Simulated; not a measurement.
# Gd3SnC: parallel and opposed starts, part 2 of 2

A self-consistent run ends on one state, which hangs on the start. Several orders of Gd3SnC are therefore started and their energies compared.

Plane-wave spin-polarised DFT; first run at LDA with U = 6 eV on Gd f; each input names its own settings.

So far, largest site moment (μB): step 2 (start 1: ferro +++) 6.97; step 3 (start 2: ferri ++−) 6.96; step 4 (order 3, typed as antiferro q=(1/2,1/2,1/2) +−+−+−) 6.97.

In doubt: couplings from runs with rigid moments are approximate, which bears on exchange couplings and what follows from them.

## 5. Run 4 (antiferro q=(0,1/2,1/2) +−+−+−)

Level of this step: LDA with U = 6 eV on Gd f; plane-wave spin-polarised DFT, collinear, default PAW files, self-consistent single point.

A self-consistent run from these starting moments shows which magnetic state they lead to.

This order needs a doubled cell of 10 atoms.

This run holds the same structure in another cell (a 9.895 → 4.947 Å, b 6.997 → 9.895 Å, α 60.0 → 45.0°, β 45.0 → 90.0°, γ 45.0 → 90.0°).

The input, input.yaml:

```yaml
crystal:
  lattice:
    - [4.9474780367, 0.0, 0.0]
    - [0.0, 9.8949560734, 0.0]
    - [0.0, 4.9474780367, 4.9474780367]
  atoms:
    - { symbol: Gd, position: [0.5, 0.0, 0.0], spin: 7.0 }
    - { symbol: Gd, position: [0.5, 0.5, 0.0], spin: -7.0 }
    - { symbol: Gd, position: [0.0, 0.25, 0.0], spin: 7.0 }
    - { symbol: Gd, position: [0.0, 0.75, 0.0], spin: -7.0 }
    - { symbol: Gd, position: [0.0, 0.75, 0.5], spin: 7.0 }
    - { symbol: Gd, position: [0.0, 0.25, 0.5], spin: -7.0 }
    - { symbol: Sn, position: [0.5, 0.0, 0.5] }
    - { symbol: Sn, position: [0.5, 0.5, 0.5] }
    - { symbol: C, position: [0.0, 0.0, 0.0] }
    - { symbol: C, position: [0.0, 0.5, 0.0] }
magnetization:
  spin_polarized: true
kpoints:
  mp_grid: { grid: [10, 5, 10] }
hamiltonian:
  xc: lda
  hubbard:
    sites: [{ species: Gd, l: f, u_eff: 6.0 }]
    projectors: ortho-atomic
scf:
  occupations: { method: fermi_dirac, width: 0.15 }
  lower_state_search: "off"
checkpoint:
  write: ground.run
  compress: false
  write_wavefunctions: false
  write_every: 100000
```

Started as:

```
dft run input.yaml --threads 4 --pin off --max-ram 8192MiB --backend cpu --events-out ev --progress --plain --runs-dir out
```

Numbers of over 12 decimals in the logs are rounded to 6 here.

The log of the run:

```text
[...]
Crystal: 10 atoms, lattice volume = 242.204 Å³
Basis set: ecut = 420 eV, 4733 PW (Γ)
Bands: 112, of which v1, the nominal top of the filled ones, is band 72 counted from 1 (71 counted from 0)
Symmetry: 4 space group operations
[...]
k-points: 108 of 500 (time reversal used)
[...]
Starting moments: Σ|m| = 42 μB on 6 of 10 sites
[...]
k-point 1 ↑: bands = [... 68 lower, 12.0560, 12.2141, 12.2179, 12.2360, 12.3341, 13.0654, 13.6062, 13.6292, ... 38 higher]
  k-point 2 ↑: bands = [... 68 lower, 11.9091, 12.0377, 12.1195, 12.1245, 12.3251, 12.9524, 13.6118, 13.7287, ... 38 higher]
  k-point 107 ↓: bands = [... 68 lower, 11.0453, 11.3490, 11.4393, 13.5916, 13.7693, 13.8627, 13.9574, 14.2038, ... 38 higher]
Occupation matrices written to <dir>
[key lines of the parts left out:]
SCF converged after 19 iterations (16 of them on 112 bands)
Magnetization: 0.0000 μB (72.0000 up, 72.0000 down)
Free energy (F): -67011.033123 eV
Fermi energy:    12.888016 eV
```

Elapsed: 4.8 min, on 4 threads of Arm Neoverse V1, shared host; peak memory 4.3 GiB.

The run ends antiferromagnetic, with moments up to 6.97 μB, 3.48 meV an atom above the first run in free energy.

## 6. Run 5 (antiferro q=(0,0,1/2) +−+−+−)

A self-consistent run from these starting moments shows which magnetic state they lead to.

This order needs a doubled cell of 10 atoms.

This run holds the same structure in another cell (b 9.895 → 4.947 Å, c 6.997 → 9.895 Å, α 45.0 → 90.0°).

input.yaml, the sections that differ from step 5:

```yaml
crystal:
  lattice:
    - [4.9474780367, 0.0, 0.0]
    - [0.0, 4.9474780367, 0.0]
    - [0.0, 0.0, 9.8949560734]
  atoms:
    - { symbol: Gd, position: [0.5, 0.0, 0.0], spin: 7.0 }
    - { symbol: Gd, position: [0.5, 0.0, 0.5], spin: -7.0 }
    - { symbol: Gd, position: [0.0, 0.5, 0.0], spin: 7.0 }
    - { symbol: Gd, position: [0.0, 0.5, 0.5], spin: -7.0 }
    - { symbol: Gd, position: [0.0, 0.0, 0.25], spin: 7.0 }
    - { symbol: Gd, position: [0.0, 0.0, 0.75], spin: -7.0 }
    - { symbol: Sn, position: [0.5, 0.5, 0.25] }
    - { symbol: Sn, position: [0.5, 0.5, 0.75] }
    - { symbol: C, position: [0.0, 0.0, 0.0] }
    - { symbol: C, position: [0.0, 0.0, 0.5] }
kpoints:
  mp_grid: { grid: [10, 10, 5] }
# magnetization, hamiltonian, scf, checkpoint: as in step 5
```

The log of the run:

```text
[...]
Crystal: 10 atoms, lattice volume = 242.204 Å³
Basis set: ecut = 420 eV, 4765 PW (Γ)
Bands: 112, of which v1, the nominal top of the filled ones, is band 72 counted from 1 (71 counted from 0)
Symmetry: 8 space group operations
[...]
k-points: 63 of 500 (time reversal used)
[...]
Starting moments: Σ|m| = 42 μB on 6 of 10 sites
[...]
k-point 1 ↑: bands = [... 68 lower, 12.1203, 12.1203, 12.2478, 12.2478, 12.3348, 12.8027, 12.9774, 13.0632, ... 38 higher]
  k-point 2 ↑: bands = [... 68 lower, 11.9938, 11.9938, 12.0703, 12.1752, 12.1752, 12.5489, 12.7380, 12.8905, ... 38 higher]
  k-point 62 ↓: bands = [... 68 lower, 11.2047, 11.2047, 11.3800, 13.7690, 13.8523, 13.8523, 14.0528, 14.0528, ... 38 higher]
Occupation matrices written to <dir>
[key lines of the parts left out:]
SCF converged after 17 iterations (14 of them on 112 bands)
Magnetization: 0.0000 μB (72.0000 up, 72.0000 down)
Free energy (F): -67011.034191 eV
Fermi energy:    12.893521 eV
```

It took 2.7 min on 4 threads; peak memory 2.8 GiB.

The run ends antiferromagnetic, with moments up to 6.97 μB, 3.37 meV an atom above the first run in free energy.

## 7. Order 6, typed as antiferro q=(0,0,1/2) +−−++−

This order needs a doubled cell of 10 atoms.

input.yaml, as its differences from that of step 6:

```diff
@@ -8,4 +8,4 @@
     - { symbol: Gd, position: [0.5, 0.0, 0.5], spin: -7.0 }
-    - { symbol: Gd, position: [0.0, 0.5, 0.0], spin: 7.0 }
-    - { symbol: Gd, position: [0.0, 0.5, 0.5], spin: -7.0 }
+    - { symbol: Gd, position: [0.0, 0.5, 0.0], spin: -7.0 }
+    - { symbol: Gd, position: [0.0, 0.5, 0.5], spin: 7.0 }
     - { symbol: Gd, position: [0.0, 0.0, 0.25], spin: 7.0 }
```

The log of the run:

```text
[...]
Crystal: 10 atoms, lattice volume = 242.204 Å³
Basis set: ecut = 420 eV, 4765 PW (Γ)
Bands: 112, of which v1, the nominal top of the filled ones, is band 72 counted from 1 (71 counted from 0)
Symmetry: 8 space group operations
[...]
k-points: 63 of 500 (time reversal used)
[...]
Starting moments: Σ|m| = 42 μB on 6 of 10 sites
[...]
k-point 1 ↑: bands = [... 68 lower, 12.0847, 12.2204, 12.2517, 12.2517, 12.3209, 12.5994, 12.9420, 13.1177, ... 38 higher]
  k-point 2 ↑: bands = [... 68 lower, 11.9680, 11.9886, 12.1876, 12.1876, 12.3083, 12.4740, 12.4937, 13.0149, ... 38 higher]
  k-point 62 ↓: bands = [... 68 lower, 11.2035, 11.2035, 11.3820, 13.7601, 14.0142, 14.0142, 14.0945, 14.0945, ... 38 higher]
Occupation matrices written to <dir>
[key lines of the parts left out:]
SCF converged after 18 iterations (15 of them on 112 bands)
Magnetization: 0.0000 μB (72.0000 up, 72.0000 down)
Free energy (F): -67011.013781 eV
Fermi energy:    12.888221 eV
```

Wall time 2.7 min (4 threads); peak memory 2.8 GiB; 11 min of CPU time.

The run ends antiferromagnetic, with moments up to 6.97 μB, 5.42 meV an atom above the first run in free energy.

## 8. Energies of the orders

Lowest of the starts tried; no proof of the ground state. Ranking, by row:

| typed order | final state | order kept | energy over the lowest (meV an atom) | energy (meV a magnetic atom) | largest moment (μB) | net moment (μB a cell) | atoms |
| --- | --- | --- | --- | --- | --- | --- | --- |
| ferro +++ | ferromagnetic | yes | 0 | 0 | 6.972 | 21.57 | 5 |
| antiferro q=(0,0,1/2) +-+-+- | antiferromagnetic | yes | 3.374 | 5.623 | 6.972 | 0 | 10 |
| antiferro q=(0,1/2,1/2) +-+-+- | antiferromagnetic | yes | 3.481 | 5.801 | 6.967 | 0 | 10 |
| antiferro q=(1/2,1/2,1/2) +-+-+- | antiferromagnetic | yes | 3.491 | 5.818 | 6.967 | 0 | 10 |
| antiferro q=(0,0,1/2) +--++- | antiferromagnetic | yes | 5.415 | 9.025 | 6.967 | 0 | 10 |
| ferri ++- | ferrimagnetic | yes | 7.789 | 12.98 | 6.96 | 7.191 | 5 |

## 9. Check by the couplings

Couplings from a run on the lowest state (rigid moments), the nearest shells, then any above a tenth of the largest J:

| pair | distance (Å) | mean J (meV) | range within the shell (meV) |
| --- | --- | --- | --- |
| Gd–Gd | 3.50 | 1.01 | 0 |
| Gd–Gd | 4.95 | -0.363 | 0.78 |
| Gd–Gd | 6.06 | 0.0890 | 0 |
| Gd–Gd | 7.00 | -0.0632 | 0.60 |
| Gd–Gd | 7.82 | 0.0210 | 0 |
| Gd–Gd | 8.57 | 0.0155 | 0 |
| Gd–Gd | 9.26 | 0.0147 | 0 |
| Gd–Gd | 9.89 | -0.0260 | 0.059 |

With E = −Σ J e·e over ordered pairs, summed pair by pair out to 10.50 Å, the orders cost (meV a magnetic atom):

| typed order | self-consistent | from the couplings |
| --- | --- | --- |
| ferro +++ | 0.0 | 0.0 |
| antiferro q=(0,0,1/2) +-+-+- | 5.6 | 5.7 |
| antiferro q=(0,1/2,1/2) +-+-+- | 5.8 | 6.0 |
| antiferro q=(1/2,1/2,1/2) +-+-+- | 5.8 | 5.8 |
| antiferro q=(0,0,1/2) +--++- | 9.0 | 9.8 |
| ferri ++- | 13.0 | 13.3 |

## 10. Outcome

```yaml
lowest_state_found: ferromagnetic (typed ferro +++)
largest_site_moment_in_that_state: 6.97 μB
net_moment_a_cell_in_that_state: 21.6 μB
next_state: antiferromagnetic, 5.62 meV a magnetic atom higher
```

In words: Of the runs that finished, the ferromagnetic state from the start «ferro +++» lies lowest, with moments up to 6.97 μB, 5.6 meV a magnetic atom below the next, an antiferromagnetic state. The moments on Gd change by no more than 1 % between the orders, so they keep their size. A coupling run on the lowest state with moments reads a negative rotation (-0.26 meV a cell at q = (0.10, 0.10, 0.10) of its cell, a point of a coarse mesh), so another order, collinear or not, may lie lower; for orders in the ranking the self-consistent energies outweigh this reading. The couplings rank the orders otherwise than the self-consistent runs; why was not tested. These are free energies at a smearing of 0.15 eV; extrapolated to zero width the step to the next state is 7.68 meV a magnetic atom.

What this leaves open: Only free energies at a smearing of 0.15 eV are compared; with states at the Fermi level the differences shift at zero width. Only 6 distinct collinear end states were compared; further patterns, canted and longer-period orders are not in the ranking. The cell is a computed entry of a database, at its computed volume; whether it is the phase that this substance takes at low temperature was not checked, so the results belong to this structure alone. The program's own search for lower states was off in the run that this rests on. The 4f shell is half filled, so it carries no orbital moment to first order.

[Logs and program files are shortened in this print: banners, set-up blocks, solver, clock and traceback lines can be left out without a mark of their own.]

[Logs are printed without paths, hosts, clocks, repeated set-up lines and the standing remarks that a program may print on its own settings, such as how far it seeks lower states.]

[Hosts, paths, dates, database ids (printed as entryN), source tags and the programs' standing remarks are cut or masked in the printed files.]

[Where a cell is said to come from a database of computed structures, the database is the Materials Project.]
